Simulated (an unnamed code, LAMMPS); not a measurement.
# Charge trapping in glassy 67P2O5-33BaO (mol %) (128 atoms)

Does an extra electron or hole in glassy 67P2O5-33BaO (mol %) (128 atoms) stay spread out, or do the atoms trap it?

Main program and level: unnamed code; Kohn-Sham DFT, PBE, PAW (set soft_2), plane waves.

### 1. Set-up

The cell holds 128 atoms: 32 P, 8 Ba and 88 O. Cell: a = 12.320 Å, b = 12.320 Å, c = 12.320 Å, α = 90.0°, β = 90.0°, γ = 90.0°. 128 atoms (32 P, 8 Ba, 88 O) placed at random at 3.04 g/cm³, melted at 4000 K for 10 ps at fixed volume with the Morse and Coulomb pair potential with partial charges (Pedone, Malavasi, Menziani, Cormack and Segre, J. Phys. Chem. B 110, 11780 (2006)). Quenched from 4000 K to 300 K at 200 K/ps and fixed volume, held 10 ps at zero pressure, then minimised at fixed cell.

Limits known from the start: The quench rate of 200 K/ps far exceeds what a furnace or splat quench reaches, so expect more defects and frozen-in strain than in a real sample. The network of bonds at the start is that of the classical potential that made the cell, and needn't be the one that DFT or experiment would give. The Brillouin zone is sampled at Γ only, in a cell whose shortest periodic width is 12 Å. The levels lack spin–orbit coupling, which is large for the heavy elements here.

### 2. Single point at the start

A single point comes first, to see the forces before anything moves.

Contents of input.yaml:

```yaml
crystal:
  lattice:
    - [12.32022, 0.0, 0.0]
    - [0.0, 12.32022, 0.0]
    - [0.0, 0.0, 12.32022]
  atoms:
    - { symbol: P, position: [0.3845, 0.72666, 0.74807] }
    - { symbol: P, position: [0.24815, 0.47144, 0.28982] }
    - { symbol: P, position: [0.62931, 0.248, 0.9061] }
    - { symbol: P, position: [0.23709, 0.11719, 0.21412] }
    - { symbol: P, position: [0.24564, 0.68959, 0.5504] }
    - { symbol: P, position: [0.51768, 0.95933, 0.99144] }
    - { symbol: P, position: [0.15282, 0.91903, 0.55222] }
    - { symbol: P, position: [0.45276, 0.96267, 0.46168] }
    - { symbol: P, position: [0.95572, 0.69821, 0.83861] }
    - { symbol: P, position: [0.88901, 0.55555, 0.63928] }
    - { symbol: P, position: [0.18686, 0.89461, 0.30713] }
    - { symbol: P, position: [0.15984, 0.362, 0.71132] }
    - { symbol: P, position: [0.74314, 0.85392, 0.9344] }
    - { symbol: P, position: [0.21553, 0.2042, 0.98113] }
    - { symbol: P, position: [0.67104, 0.91932, 0.35333] }
    - { symbol: P, position: [0.88983, 0.0351, 0.83391] }
    - { symbol: P, position: [0.90726, 0.93973, 0.60321] }
    - { symbol: P, position: [0.76011, 0.73947, 0.51458] }
    - { symbol: P, position: [0.60726, 0.83763, 0.70663] }
    - { symbol: P, position: [0.09425, 0.48278, 0.49918] }
    - { symbol: P, position: [0.9055, 0.67579, 0.29351] }
    - { symbol: P, position: [0.35332, 0.69735, 0.3176] }
    - { symbol: P, position: [0.42883, 0.32709, 0.03567] }
    - { symbol: P, position: [0.65782, 0.38421, 0.32894] }
    - { symbol: P, position: [0.9177, 0.8643, 0.12642] }
    - { symbol: P, position: [0.55665, 0.58982, 0.43842] }
    - { symbol: P, position: [0.47868, 0.21129, 0.25795] }
    - { symbol: P, position: [0.411, 0.20193, 0.5036] }
    - { symbol: P, position: [0.62659, 0.62834, 0.99174] }
    - { symbol: P, position: [0.42501, 0.74456, 0.08371] }
    - { symbol: P, position: [0.78108, 0.50743, 0.15016] }
    - { symbol: P, position: [0.86496, 0.05834, 0.27654] }
    [... 90 atom lines left out ...]
    - { symbol: O, position: [0.72335, 0.43082, 0.23113] }
    - { symbol: O, position: [0.60643, 0.12975, 0.89064] }
    - { symbol: O, position: [0.29546, 0.58871, 0.28186] }
    - { symbol: O, position: [0.32452, 0.6786, 0.64484] }
    - { symbol: O, position: [0.61945, 0.56128, 0.89249] }
    - { symbol: O, position: [0.76022, 0.00233, 0.32298] }
kpoints:
  mp_grid: { grid: [1, 1, 1] }
hamiltonian:
  xc: pbe
scf:
  occupations: { method: fixed }
output:
  forces: true
```

Started as:

```console
> dft run input.yaml --threads 4 --pin off --max-ram 8192MiB --backend cpu --events-out ev --progress --plain --runs-dir out
```

Numbers of over 12 decimals in the logs are rounded to 6 here.

The log of the run:

```text
[...]
Pseudopotentials: kind: paw
Pseudopotential: P, paw, valence charge 5, recommended cutoff 420 eV (normal), P.paw
Pseudopotential: Ba, paw, valence charge 10, recommended cutoff 420 eV (normal), Ba.paw
Pseudopotential: O, paw, valence charge 6, recommended cutoff 420 eV (normal), O.paw
[... 5 lines on functional and potentials left out ...]
Crystal: 128 atoms, lattice volume = 1870.059 Å³
Basis set: ecut = 420 eV, 36377 PW (Γ), exchange–correlation on 180×180×180 points (8 copies of the dense FFT grid, shifted against one another)
Bands: 512, of which v1, the nominal top of the filled ones, is band 384 counted from 1 (383 counted from 0)
Symmetry: 1 space group operations
Space group: P1 (ITA 1), of the structure as read, at distance tolerance 1.2e-4 Å
k-points: 1
[... 7 lines on functional and potentials left out ...]
Initial density: superposition of atomic densities (neutral atoms: chi_scale 0, normalization atom), corrected by the library's trained network
Initial wavefunctions: pseudopotential atomic-orbital guess
[...]
SCF iter   1: F=—  HF=-121755.502160 eV  |F-HF|=—  |Δ(HF+E_count)|=         —  Δρ=5.32e-3  dr2=8.62e-1  ethr=1.77e-3  ⟨swp⟩=8.0  Hψ=1887  notcnv=0  defer=126
preconditioner: auto → Resta (q_TF=auto, 2.352 Å⁻¹)  ε∞=3.1  [insulator: Δε(μ)=1.976 eV  Ē_g=16.061 eV  n_scr=436 (ndim 8)  ℏωp=23.5 eV  f_vac=0.166  ε∞_Penn≈3.1]
SCF iter   2: F=—  HF=-121755.315640 eV  |F-HF|=—  |Δ(HF+E_count)|=   1.87e-1  Δρ=2.84e-3  dr2=1.68e-1  ethr=1.12e-4  ⟨swp⟩=4.0  Hψ=868  notcnv=0  defer=126
SCF iter   3: F=—  HF=-121755.284088 eV  |F-HF|=—  |Δ(HF+E_count)|=   3.16e-2  Δρ=1.16e-3  dr2=4.97e-2  ethr=2.18e-5  ⟨swp⟩=4.0  Hψ=729  notcnv=0  defer=118
automatic band count: iteration 3 solves 504 bands in place of 512: the levels show a gap, and the empty bands left out lie too high to hold charge; the band table lists the bands solved (type scf.n_extra_bands for more)
SCF iter   4: F=—  HF=-121755.271544 eV  |F-HF|=—  |Δ(HF+E_count)|=   1.25e-2  Δρ=4.81e-4  dr2=4.64e-3  ethr=6.47e-6  ⟨swp⟩=4.0  Hψ=734  notcnv=0  defer=118
SCF iter   5: F=—  HF=-121755.271136 eV  |F-HF|=—  |Δ(HF+E_count)|=   4.07e-4  Δρ=2.65e-4  dr2=1.18e-3  ethr=6.04e-7  ⟨swp⟩=3.0  Hψ=900  notcnv=0  defer=118
[...]
SCF iter  10: F=—  HF=-121755.275373 eV  |F-HF|=—  |Δ(HF+E_count)|=   1.85e-7  Δρ=2.81e-6  dr2=1.28e-7  ethr=1.30e-11  ⟨swp⟩=6.0  Hψ=1781  notcnv=0
SCF iter  11: F=-121755.275373 eV  HF=-121755.275373 eV  |F-HF|=8.27e-9  |Δ(HF+E_count)|=   9.59e-9  Δρ=7.09e-7  dr2=8.08e-9  ethr=1.30e-11  ⟨swp⟩=6.0  Hψ=1584  notcnv=0
SCF 1 converged in 11 iterations: F = -121755.275373 eV  dr2 = 8.08e-9
[...]
SCF converged after 11 iterations
Free energy (F): -121755.275373 eV
Harris-Foulkes:  -121755.275373 eV  (|F-HF|=8.27e-9)
Internal energy: -121755.275373 eV  (E = F + TS)
E sigma→0 (E₀):  -121755.275373 eV
Fermi energy:    5.194637 eV
--- Per-component energies (eV) ---
[...]
Σ components = -121755.275373   (vs F -121755.275373, Δ=0.00e0)
--- Forces (eV/Å), atoms counted from 1 ---
  atom   1  P     -0.64706861     1.99025547     3.33664063
  atom   2  P      2.50454543    -3.38410470     0.51824205
  atom   3  P      2.05811052    -3.36092319     0.98551116
  atom   4  P      1.39843844     3.67556804     2.22635443
[...]
atom 128  O     -0.92332878     1.23078000     1.09482483
  max |Σ_I F_I| component: 5.01e-5 eV/Å
```

It took 14 s on 4 threads of Intel Xeon 6975P-C (Granite Rapids), shared host; peak memory 2.7 GiB; 49 s of CPU time.

The r.m.s. force at the start is 1.3 eV/Å.

### 3. Relaxation

With the cell held, the atoms are moved downhill towards a nearby minimum.

Contents of input.yaml:

```yaml
crystal:
  lattice:
    - [12.32022, 0.0, 0.0]
    - [0.0, 12.32022, 0.0]
    - [0.0, 0.0, 12.32022]
  atoms:
    [... the 128 atom lines of step 2 ...]
kpoints:
  mp_grid: { grid: [1, 1, 1] }
hamiltonian:
  xc: pbe
scf:
  occupations: { method: fixed }
output:
  forces: true
relax:
  f_tol: 0.05
  max_steps: 120
```

The log of the run:

```text
[...]
Crystal: 128 atoms, lattice volume = 1870.059 Å³
Basis set: ecut = 420 eV, 36377 PW (Γ), exchange–correlation on 180×180×180 points (8 copies of the dense FFT grid, shifted against one another)
Bands: 512, of which v1, the nominal top of the filled ones, is band 384 counted from 1 (383 counted from 0)
Symmetry: 1 space group operations
[...]
k-points: 1
[...]
SCF iter   1: F=—  HF=-121755.502157 eV  |F-HF|=—  |Δ(HF+E_count)|=         —  Δρ=5.32e-3  dr2=8.62e-1  ethr=1.77e-3  ⟨swp⟩=8.0  Hψ=1887  notcnv=0  defer=126
[...]
SCF iter   7: F=-121755.275359 eV  HF=-121755.275370 eV  |F-HF|=1.05e-5  |Δ(HF+E_count)|=   4.03e-5  Δρ=4.03e-5  dr2=2.65e-5  ethr=8.14e-9  ⟨swp⟩=6.0  Hψ=1633  notcnv=0
SCF 1 converged in 7 iterations: F = -121755.275359 eV  dr2 = 2.65e-5
[...]
relax step   1: F+E_penalty+E_count = -121755.27535928 eV  Δ(F+E_penalty+E_count) = +0.000e0 eV  max|allowed force component| = 4.667e0 eV/Å  Δτ_max = 0.0000 Å  (7 SCF iters, dr2 threshold 6.25e-5 eV, accepted)
[... from here on, the SCF cycles and remarks between the steps are left out ...]
relax step   2: F+E_penalty+E_count = -121759.47290030 eV  Δ(F+E_penalty+E_count) = -4.198e0 eV  max|allowed force component| = 3.285e0 eV/Å  Δτ_max = 0.1950 Å  (7 SCF iters, dr2 threshold 1.00e-4 eV, accepted)
relax step   3: F+E_penalty+E_count = -121763.54550105 eV  Δ(F+E_penalty+E_count) = -4.073e0 eV  max|allowed force component| = 1.294e0 eV/Å  Δτ_max = 0.1948 Å  (7 SCF iters, dr2 threshold 1.00e-4 eV, accepted)
relax step   4: F+E_penalty+E_count = -121765.06262074 eV  Δ(F+E_penalty+E_count) = -1.517e0 eV  max|allowed force component| = 8.998e-1 eV/Å  Δτ_max = 0.1949 Å  (6 SCF iters, dr2 threshold 1.00e-4 eV, accepted)
relax step   5: F+E_penalty+E_count = -121766.13350709 eV  Δ(F+E_penalty+E_count) = -1.071e0 eV  max|allowed force component| = 7.072e-1 eV/Å  Δτ_max = 0.1949 Å  (6 SCF iters, dr2 threshold 1.00e-4 eV, accepted)
relax step   6: F+E_penalty+E_count = -121766.93104879 eV  Δ(F+E_penalty+E_count) = -7.975e-1 eV  max|allowed force component| = 8.052e-1 eV/Å  Δτ_max = 0.1967 Å  (6 SCF iters, dr2 threshold 1.00e-4 eV, accepted)
relax step   7: F+E_penalty+E_count = -121767.43191170 eV  Δ(F+E_penalty+E_count) = -5.009e-1 eV  max|allowed force component| = 8.631e-1 eV/Å  Δτ_max = 0.1916 Å  (6 SCF iters, dr2 threshold 1.00e-4 eV, accepted)
relax step   8: F+E_penalty+E_count = -121767.94476289 eV  Δ(F+E_penalty+E_count) = -5.129e-1 eV  max|allowed force component| = 5.886e-1 eV/Å  Δτ_max = 0.1924 Å  (6 SCF iters, dr2 threshold 1.00e-4 eV, accepted)
relax step   9: F+E_penalty+E_count = -121768.39311702 eV  Δ(F+E_penalty+E_count) = -4.484e-1 eV  max|allowed force component| = 7.030e-1 eV/Å  Δτ_max = 0.1940 Å  (7 SCF iters, dr2 threshold 1.00e-4 eV, accepted)
relax step  10: F+E_penalty+E_count = -121768.84722754 eV  Δ(F+E_penalty+E_count) = -4.541e-1 eV  max|allowed force component| = 7.714e-1 eV/Å  Δτ_max = 0.1951 Å  (6 SCF iters, dr2 threshold 1.00e-4 eV, accepted)
relax step  11: F+E_penalty+E_count = -121769.30319140 eV  Δ(F+E_penalty+E_count) = -4.560e-1 eV  max|allowed force component| = 6.731e-1 eV/Å  Δτ_max = 0.1911 Å  (6 SCF iters, dr2 threshold 1.00e-4 eV, accepted)
relax step  12: F+E_penalty+E_count = -121769.79818066 eV  Δ(F+E_penalty+E_count) = -4.950e-1 eV  max|allowed force component| = 5.787e-1 eV/Å  Δτ_max = 0.1953 Å  (6 SCF iters, dr2 threshold 1.00e-4 eV, accepted)
relax step  13: F+E_penalty+E_count = -121770.27358561 eV  Δ(F+E_penalty+E_count) = -4.754e-1 eV  max|allowed force component| = 4.692e-1 eV/Å  Δτ_max = 0.1949 Å  (6 SCF iters, dr2 threshold 1.00e-4 eV, accepted)
relax step  14: F+E_penalty+E_count = -121770.77136857 eV  Δ(F+E_penalty+E_count) = -4.978e-1 eV  max|allowed force component| = 4.520e-1 eV/Å  Δτ_max = 0.2000 Å  (6 SCF iters, dr2 threshold 1.00e-4 eV, accepted)
relax step  15: F+E_penalty+E_count = -121771.21076774 eV  Δ(F+E_penalty+E_count) = -4.394e-1 eV  max|allowed force component| = 6.174e-1 eV/Å  Δτ_max = 0.1950 Å  (7 SCF iters, dr2 threshold 1.00e-4 eV, accepted)
relax step  16: F+E_penalty+E_count = -121771.46079362 eV  Δ(F+E_penalty+E_count) = -2.500e-1 eV  max|allowed force component| = 4.906e-1 eV/Å  Δτ_max = 0.1961 Å  (6 SCF iters, dr2 threshold 1.00e-4 eV, accepted)
relax step  17: F+E_penalty+E_count = -121771.60357543 eV  Δ(F+E_penalty+E_count) = -1.428e-1 eV  max|allowed force component| = 5.872e-1 eV/Å  Δτ_max = 0.1936 Å  (6 SCF iters, dr2 threshold 1.00e-4 eV, accepted)
relax step  18: F+E_penalty+E_count = -121771.77767489 eV  Δ(F+E_penalty+E_count) = -1.741e-1 eV  max|allowed force component| = 3.619e-1 eV/Å  Δτ_max = 0.0948 Å  (6 SCF iters, dr2 threshold 1.00e-4 eV, accepted)
relax step  19: F+E_penalty+E_count = -121772.01182124 eV  Δ(F+E_penalty+E_count) = -2.341e-1 eV  max|allowed force component| = 3.493e-1 eV/Å  Δτ_max = 0.2000 Å  (7 SCF iters, dr2 threshold 4.98e-5 eV, accepted)
relax step  20: F+E_penalty+E_count = -121772.12927492 eV  Δ(F+E_penalty+E_count) = -1.175e-1 eV  max|allowed force component| = 5.236e-1 eV/Å  Δτ_max = 0.1990 Å  (7 SCF iters, dr2 threshold 4.64e-5 eV, accepted)
relax step  21: F+E_penalty+E_count = -121772.34596366 eV  Δ(F+E_penalty+E_count) = -2.167e-1 eV  max|allowed force component| = 2.859e-1 eV/Å  Δτ_max = 0.2000 Å  (7 SCF iters, dr2 threshold 1.00e-4 eV, accepted)
relax step  22: F+E_penalty+E_count = -121772.43178604 eV  Δ(F+E_penalty+E_count) = -8.582e-2 eV  max|allowed force component| = 3.938e-1 eV/Å  Δτ_max = 0.1950 Å  (7 SCF iters, dr2 threshold 2.44e-5 eV, accepted)
relax step  23: F+E_penalty+E_count = -121772.49368107 eV  Δ(F+E_penalty+E_count) = -6.190e-2 eV  max|allowed force component| = 2.407e-1 eV/Å  Δτ_max = 0.0448 Å  (6 SCF iters, dr2 threshold 4.62e-5 eV, accepted)
relax step  24: F+E_penalty+E_count = -121772.60459647 eV  Δ(F+E_penalty+E_count) = -1.109e-1 eV  max|allowed force component| = 2.538e-1 eV/Å  Δτ_max = 0.1270 Å  (7 SCF iters, dr2 threshold 2.16e-5 eV, accepted)
[...]
relax step  39: F+E_penalty+E_count = -121774.13418297 eV  Δ(F+E_penalty+E_count) = -1.006e-1 eV  max|allowed force component| = 2.550e-1 eV/Å  Δτ_max = 0.2000 Å  (6 SCF iters, dr2 threshold 1.00e-4 eV, accepted)
relax step  40: F+E_penalty+E_count = -121774.16757425 eV  Δ(F+E_penalty+E_count) = -3.339e-2 eV  max|allowed force component| = 2.580e-1 eV/Å  Δτ_max = 0.1483 Å  (7 SCF iters, dr2 threshold 7.52e-6 eV, accepted)
relax step  41: F+E_penalty+E_count = -121774.19769568 eV  Δ(F+E_penalty+E_count) = -3.012e-2 eV  max|allowed force component| = 2.511e-1 eV/Å  Δτ_max = 0.0566 Å  (7 SCF iters, dr2 threshold 7.69e-6 eV, accepted)
relax step  42: F+E_penalty+E_count = -121774.15239465 eV  Δ(F+E_penalty+E_count) = +4.530e-2 eV  max|allowed force component| = 6.109e-1 eV/Å  Δτ_max = 0.2000 Å  (7 SCF iters, dr2 threshold 5.97e-5 eV, rejected (line search))
relax step  43: F+E_penalty+E_count = -121774.23344744 eV  Δ(F+E_penalty+E_count) = -3.575e-2 eV  max|allowed force component| = 9.162e-2 eV/Å  Δτ_max = 0.0903 Å  (10 SCF iters, accepted)
relax step  44: F+E_penalty+E_count = -121774.23981353 eV  Δ(F+E_penalty+E_count) = -6.366e-3 eV  max|allowed force component| = 1.103e-1 eV/Å  Δτ_max = 0.0300 Å  (9 SCF iters, accepted)
relax step  45: F+E_penalty+E_count = -121774.24987694 eV  Δ(F+E_penalty+E_count) = -1.006e-2 eV  max|allowed force component| = 1.380e-1 eV/Å  Δτ_max = 0.0658 Å  (9 SCF iters, accepted)
relax step  46: F+E_penalty+E_count = -121774.25821143 eV  Δ(F+E_penalty+E_count) = -8.334e-3 eV  max|allowed force component| = 1.186e-1 eV/Å  Δτ_max = 0.0516 Å  (6 SCF iters, dr2 threshold 1.90e-5 eV, accepted)
relax step  47: F+E_penalty+E_count = -121774.26443018 eV  Δ(F+E_penalty+E_count) = -6.219e-3 eV  max|allowed force component| = 1.441e-1 eV/Å  Δτ_max = 0.0626 Å  (6 SCF iters, dr2 threshold 1.04e-5 eV, accepted)
relax step  48: F+E_penalty+E_count = -121774.26961809 eV  Δ(F+E_penalty+E_count) = -5.188e-3 eV  max|allowed force component| = 9.994e-2 eV/Å  Δτ_max = 0.0396 Å  (6 SCF iters, dr2 threshold 1.53e-5 eV, accepted)
relax step  49: F+E_penalty+E_count = -121774.27508555 eV  Δ(F+E_penalty+E_count) = -5.467e-3 eV  max|allowed force component| = 7.513e-2 eV/Å  Δτ_max = 0.0175 Å  (6 SCF iters, dr2 threshold 4.80e-6 eV, accepted)
relax step  50: F+E_penalty+E_count = -121774.22975966 eV  Δ(F+E_penalty+E_count) = +4.533e-2 eV  max|allowed force component| = 2.251e-1 eV/Å  Δτ_max = 0.2000 Å  (9 SCF iters, dr2 threshold 2.72e-6 eV, rejected (line search))
relax step  51: F+E_penalty+E_count = -121774.28437664 eV  Δ(F+E_penalty+E_count) = -9.291e-3 eV  max|allowed force component| = 5.350e-2 eV/Å  Δτ_max = 0.0747 Å  (10 SCF iters, accepted)
relax step  52: F+E_penalty+E_count = -121774.28614044 eV  Δ(F+E_penalty+E_count) = -1.764e-3 eV  max|allowed force component| = 5.349e-2 eV/Å  Δτ_max = 0.0335 Å  (8 SCF iters, accepted)
relax step  53: F+E_penalty+E_count = -121774.28781102 eV  Δ(F+E_penalty+E_count) = -1.671e-3 eV  max|allowed force component| = 5.174e-2 eV/Å  Δτ_max = 0.0266 Å  (8 SCF iters, accepted)
relax step  54: F+E_penalty+E_count = -121774.28916814 eV  Δ(F+E_penalty+E_count) = -1.357e-3 eV  max|allowed force component| = 4.412e-2 eV/Å  Δτ_max = 0.0193 Å  (6 SCF iters, dr2 threshold 2.50e-6 eV, accepted)
relax step  55: F+E_penalty+E_count = -121774.28916830 eV  Δ(F+E_penalty+E_count) = -1.621e-7 eV  max|allowed force component| = 4.414e-2 eV/Å  Δτ_max = 0.0000 Å  (3 SCF iters, accepted)
SCF converged after 3 iterations
Free energy (F): -121774.289168 eV
[...]
Internal energy: -121774.289168 eV  (E = F + TS)
E sigma→0 (E₀):  -121774.289168 eV
Fermi energy:    4.220886 eV
[...]
Σ components = -121774.289168   (vs F -121774.289168, Δ=0.00e0)
--- Forces (eV/Å), atoms counted from 1 ---
  atom   1  P     -0.00713846    -0.01282672    -0.00345842
  atom   2  P     -0.00096608    -0.00410439    -0.00651038
  atom   3  P      0.00614025    -0.01960185     0.01714118
  atom   4  P     -0.00357584    -0.00493883    -0.00919086
[...]
atom 128  O     -0.00296449    -0.00342704    -0.01912424
  max |Σ_I F_I| component: 1.03e-4 eV/Å
--- Relaxed structure (55 steps of the walk, 53 accepted, 0 SCFs on fresh bases) ---
  F+E_penalty+E_count = -121774.28916830 eV   max|allowed force component| = 4.414e-2 eV/Å
  atoms:
    - { symbol: P, position: [0.413185, 0.763513, 0.749051] }
    - { symbol: P, position: [0.249427, 0.492473, 0.358541] }
    - { symbol: P, position: [0.592842, 0.271700, 0.850839] }
    - { symbol: P, position: [0.221771, 0.082036, 0.204615] }
[...]
- { symbol: O, position: [0.766186, 0.036653, 0.324973] }
```

Wall time 7.4 min (4 threads); peak memory 2.6 GiB; 28 min of CPU time.

The relaxation converged after 55 steps, 19.0 eV below its start, with a largest force component of 0.044 eV/Å.

[end of part 1 of 4]

[Logs are printed without paths, hosts, clocks, repeated set-up lines and the standing remarks that a program may print on its own settings, such as how far it seeks lower states.]

[Hosts, paths, dates, database ids (printed as entryN), source tags and the programs' standing remarks are cut or masked in the printed files.]
